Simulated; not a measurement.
# Valence-band k·p constants of zinc-blende CdSe without spin-orbit coupling, and the hole masses along [110]

Zinc-blende CdSe, the cubic relative of the more common wurtzite form, can be grown as thin nanoplatelets, and any estimate of their confined hole levels needs masses in more than one direction. I have computed hole masses along [100] and [111]. Which three k·p constants do they fix, and what masses must then appear along [110]? I have that direction from the band calculation too, so the estimate also checks whether the computed bands make sense.

## From the Bloch equation to three constants

Putting $\psi=e^{i\mathbf k\cdot\mathbf r}u$ into the Schrödinger equation gives, for the periodic part,

$$\left[\frac{p^2}{2m_0}+V+\frac{\hbar}{m_0}\mathbf k\cdot\mathbf p+\frac{\hbar^2k^2}{2m_0}\right]u=Eu .$$

At Γ the valence top is a triplet of real functions $x,y,z$, at energy $E_v$. Spin-orbit coupling is left out, as in the band calculation.

The first-order terms vanish. The only candidates the twofold axes allow are of the type $\langle x|p_z|y\rangle$. The mirror plane exchanging $x$ and $y$ makes this equal to $\langle y|p_z|x\rangle$, while for real functions $p_z$ changes sign under the same exchange. It must be zero.

I therefore go to second order, summing over all states $n$ outside the triplet. I set the energy in the denominators to $E_v$, which is allowed while the band energies stay small against the gaps $E_n-E_v$. Counting hole energy downwards from $E_v$, in units of $\hbar^2/2m_0$,

$$H_{ij}=-k^2\delta_{ij}+\frac{2}{m_0}\sum_n\frac{\langle i|\mathbf k\cdot\mathbf p|n\rangle\langle n|\mathbf k\cdot\mathbf p|j\rangle}{E_n-E_v}.$$

The twofold axes remove every product except $k_x^2,k_y^2,k_z^2$ in $H_{xx}$ and $k_xk_y$ in $H_{xy}$. The mirror planes make the $k_y^2$ and $k_z^2$ terms equal, and the threefold axes supply the other elements:

$$H_{xx}=Lk_x^2+M(k_y^2+k_z^2),\qquad H_{xy}=Nk_xk_y ,$$

$$L=-1+\frac{2}{m_0}\sum_n\frac{|\langle x|p_x|n\rangle|^2}{E_n-E_v},\qquad M=-1+\frac{2}{m_0}\sum_n\frac{|\langle x|p_y|n\rangle|^2}{E_n-E_v},$$

$$N=\frac{2}{m_0}\sum_n\frac{\langle x|p_x|n\rangle\langle n|p_y|y\rangle+\langle x|p_y|n\rangle\langle n|p_x|y\rangle}{E_n-E_v}.$$

One term deserves a closer look. The s-like conduction state, at the gap $E_g$, has $|\langle x|p_x|s\rangle|=P$ and $\langle x|p_y|s\rangle=0$. It adds $2P^2/(m_0E_g)$ to both $L$ and $N$, and nothing to $M$. With a small gap I expect $L$ and $N$ to be large and nearly equal.

## Three directions

Along [100] the matrix is diagonal:

$$E_{100}=\frac{\hbar^2k^2}{2m_0}\{L,M,M\}.$$

Along [111] each squared component is $k^2/3$. All diagonal elements are $(L+2M)k^2/3$ and all off-diagonal ones $Nk^2/3$. The vector $(1,1,1)$ collects two off-diagonal terms, and any vector across it collects minus one:

$$E_{111}=\frac{\hbar^2k^2}{2m_0}\left\{\frac{L+2M+2N}{3},\ \frac{L+2M-N}{3}\ (\times2)\right\}.$$

Along [110], $H_{xx}=H_{yy}=(L+M)k^2/2$, $H_{xy}=Nk^2/2$ and $H_{zz}=Mk^2$. The states $(1,1,0)$, $(1,-1,0)$ and $(0,0,1)$ have

$$\frac{m_0}{m_a}=\frac{L+M+N}{2},\qquad \frac{m_0}{m_b}=\frac{L+M-N}{2},\qquad \frac{m_0}{m_c}=M .$$

The trace is $L+2M$ in every direction. Four masses for three constants leave me this one check.

## The constants

The masses are curvatures from finite differences of the computed bands.

| quantity | symbol | value | unit | origin |
| --- | --- | --- | --- | --- |
| hole mass along [100], single band | $m_s^{100}$ | 0.0412 | m₀ | computed [1] |
| hole mass along [100], twofold band | $m_d^{100}$ | 0.623 | m₀ | computed [1] |
| hole mass along [111], single band | $m_s^{111}$ | 0.0385 | m₀ | computed [1] |
| hole mass along [111], twofold band | $m_d^{111}$ | 1.31 | m₀ | computed [1] |
| fundamental gap, direct, from the Γ point to the Γ point (context) | $E_g$ | 0.405 | eV | computed [1] |

[1] Computed: unnamed code, DFT LDA, scalar-relativistic, plane waves, PAW.

From [100]:

$$L=\frac{m_0}{m_s^{100}}=\frac{1}{0.0412}=24.27,\qquad M=\frac{m_0}{m_d^{100}}=\frac{1}{0.623}=1.605 .$$

Subtracting the two [111] levels leaves $N$ alone:

$$N=\frac{m_0}{m_s^{111}}-\frac{m_0}{m_d^{111}}=\frac{1}{0.0385}-\frac{1}{1.31}=25.21 .$$

$L$ and $N$ are indeed large and close together. The traces are

$$\mathrm{tr}_{100}=24.27+2\times1.605=27.48,\qquad \mathrm{tr}_{111}=\frac{1}{0.0385}+\frac{2}{1.31}=27.50 .$$

Half a unit in the last digit of a light mass shifts its inverse by about 0.03, so the traces agree.

## The masses along [110]

$$\frac{m_0}{m_a}=\frac{24.27+1.605+25.21}{2}=25.54,\qquad m_a=\frac{m_0}{25.54}=0.0392\,m_0 ,$$

$$\frac{m_0}{m_b}=\frac{24.27+1.605-25.21}{2}=0.332,\qquad \frac{m_0}{m_c}=1.605 .$$

The third mass is the [100] heavy mass again, $0.623\,m_0$. The second is about $3\,m_0$, with a rounding doubt of about a tenth, because two large numbers nearly cancel. I therefore compare inverse masses.

## What the constants imply for strong spin-orbit splitting

If the splitting is large, only the upper fourfold level matters. For $\mathbf k$ along the quantisation axis, its heavy states contain only the transverse orbitals, and its light states are two thirds longitudinal and one third transverse. In Luttinger's notation, [100] gives $\gamma_1-2\gamma_2=M$ and $\gamma_1+2\gamma_2=(2L+M)/3$, while the heavy band along [111] gives $\gamma_1-2\gamma_3=(L+2M-N)/3$. Solving,

$$\gamma_1=\frac{L+2M}{3}=\frac{24.27+2\times1.605}{3}=9.16,$$

$$\gamma_2=\frac{L-M}{6}=\frac{24.27-1.605}{6}=3.78,\qquad \gamma_3=\frac N6=\frac{25.21}{6}=4.20 .$$

This assumes unchanged gaps, which is a poor assumption here. Selenides typically split by a few tenths of an eV, and a third of that comes off a computed gap of only 0.405 eV.

## Against the computed [110] bands

The reference values are curvatures of the LDA bands along [110], which did not enter the fit. Bands were matched by order.

| quantity | by hand | reference | unit | hand value less reference |
| --- | --- | --- | --- | --- |
| inverse mass along [110], state (1,−1,0) | 0.332 | 0.346 (a) | – | −0.014 (−4.0 %) |
| inverse mass along [110], state (0,0,1) | 1.605 | 1.61 (a) | – | −0.0050 (−0.3 %) |
| inverse mass along [110], state (1,1,0) | 25.54 | 25.5 (a) | – | +0.040 (+0.2 %) |

(a) Full calculation, as in [1].

All three agree within rounding. For the heaviest band the rounding of the two light masses alone allows about 0.03 in the inverse mass, more than the difference found. The three constants therefore describe the computed triplet near Γ.

Both sides rest on the same LDA bands, so the agreement does not carry over to the real crystal. Its gap is several times wider than the computed one. The s-state term in $L$ and $N$ goes as $1/E_g$, so the real light masses without spin-orbit coupling should be larger by a factor of a few. That term is absent from $M$ and cancels in $L+M-N$, so the two heavier [110] masses should suffer much less.

## Where the formula holds

- **Wave vector:** The hole energy must stay well below the gap. With $\hbar^2/2m_0\approx3.8$ eV Å², the computed light band reaches a tenth of its gap near 0.02 Å⁻¹. Beyond that its hole energy grows more slowly than the parabola, and the s state must be included explicitly, as in Kane's model.
- **Spin-orbit coupling:** These masses apply only at hole energies above the splitting. In the computed bands that is already where the light band stops being parabolic, so for it no useful window remains. The heavier bands are less restricted.
- **Temperature and doping:** At room temperature, most thermal holes lie within a few hundredths of an eV of the top, well below the splitting. They follow the fourfold Luttinger bands, as do holes added by moderate doping.
- **Size:** In platelets whose confinement energy is comparable with the splitting, the fourfold and twofold levels mix. The matrix used here is then still the right starting block, but spin-orbit coupling has to be added to it, giving six bands, or eight with the s state.

Measured cost of this study's runs, whether or not they are used above (LDA, CdSe, 2 atoms, cutoff 420 eV), all on 2 threads of Arm Neoverse V2, shared host:

| run | k-mesh | runs | wall time |
| --- | --- | --- | --- |
| cell relaxation | 10×10×10 | 2 | 4.6 to 12 s each |
| SCF and states at listed k-points, from a saved state | 10×10×10 | 1 | 5.4 s |
| relaxation of atoms and states at listed k-points | 8×8×8 | 2 | 9.2 to 10 s each |

[Starting structures of one or more of these runs were taken from the Materials Project.]
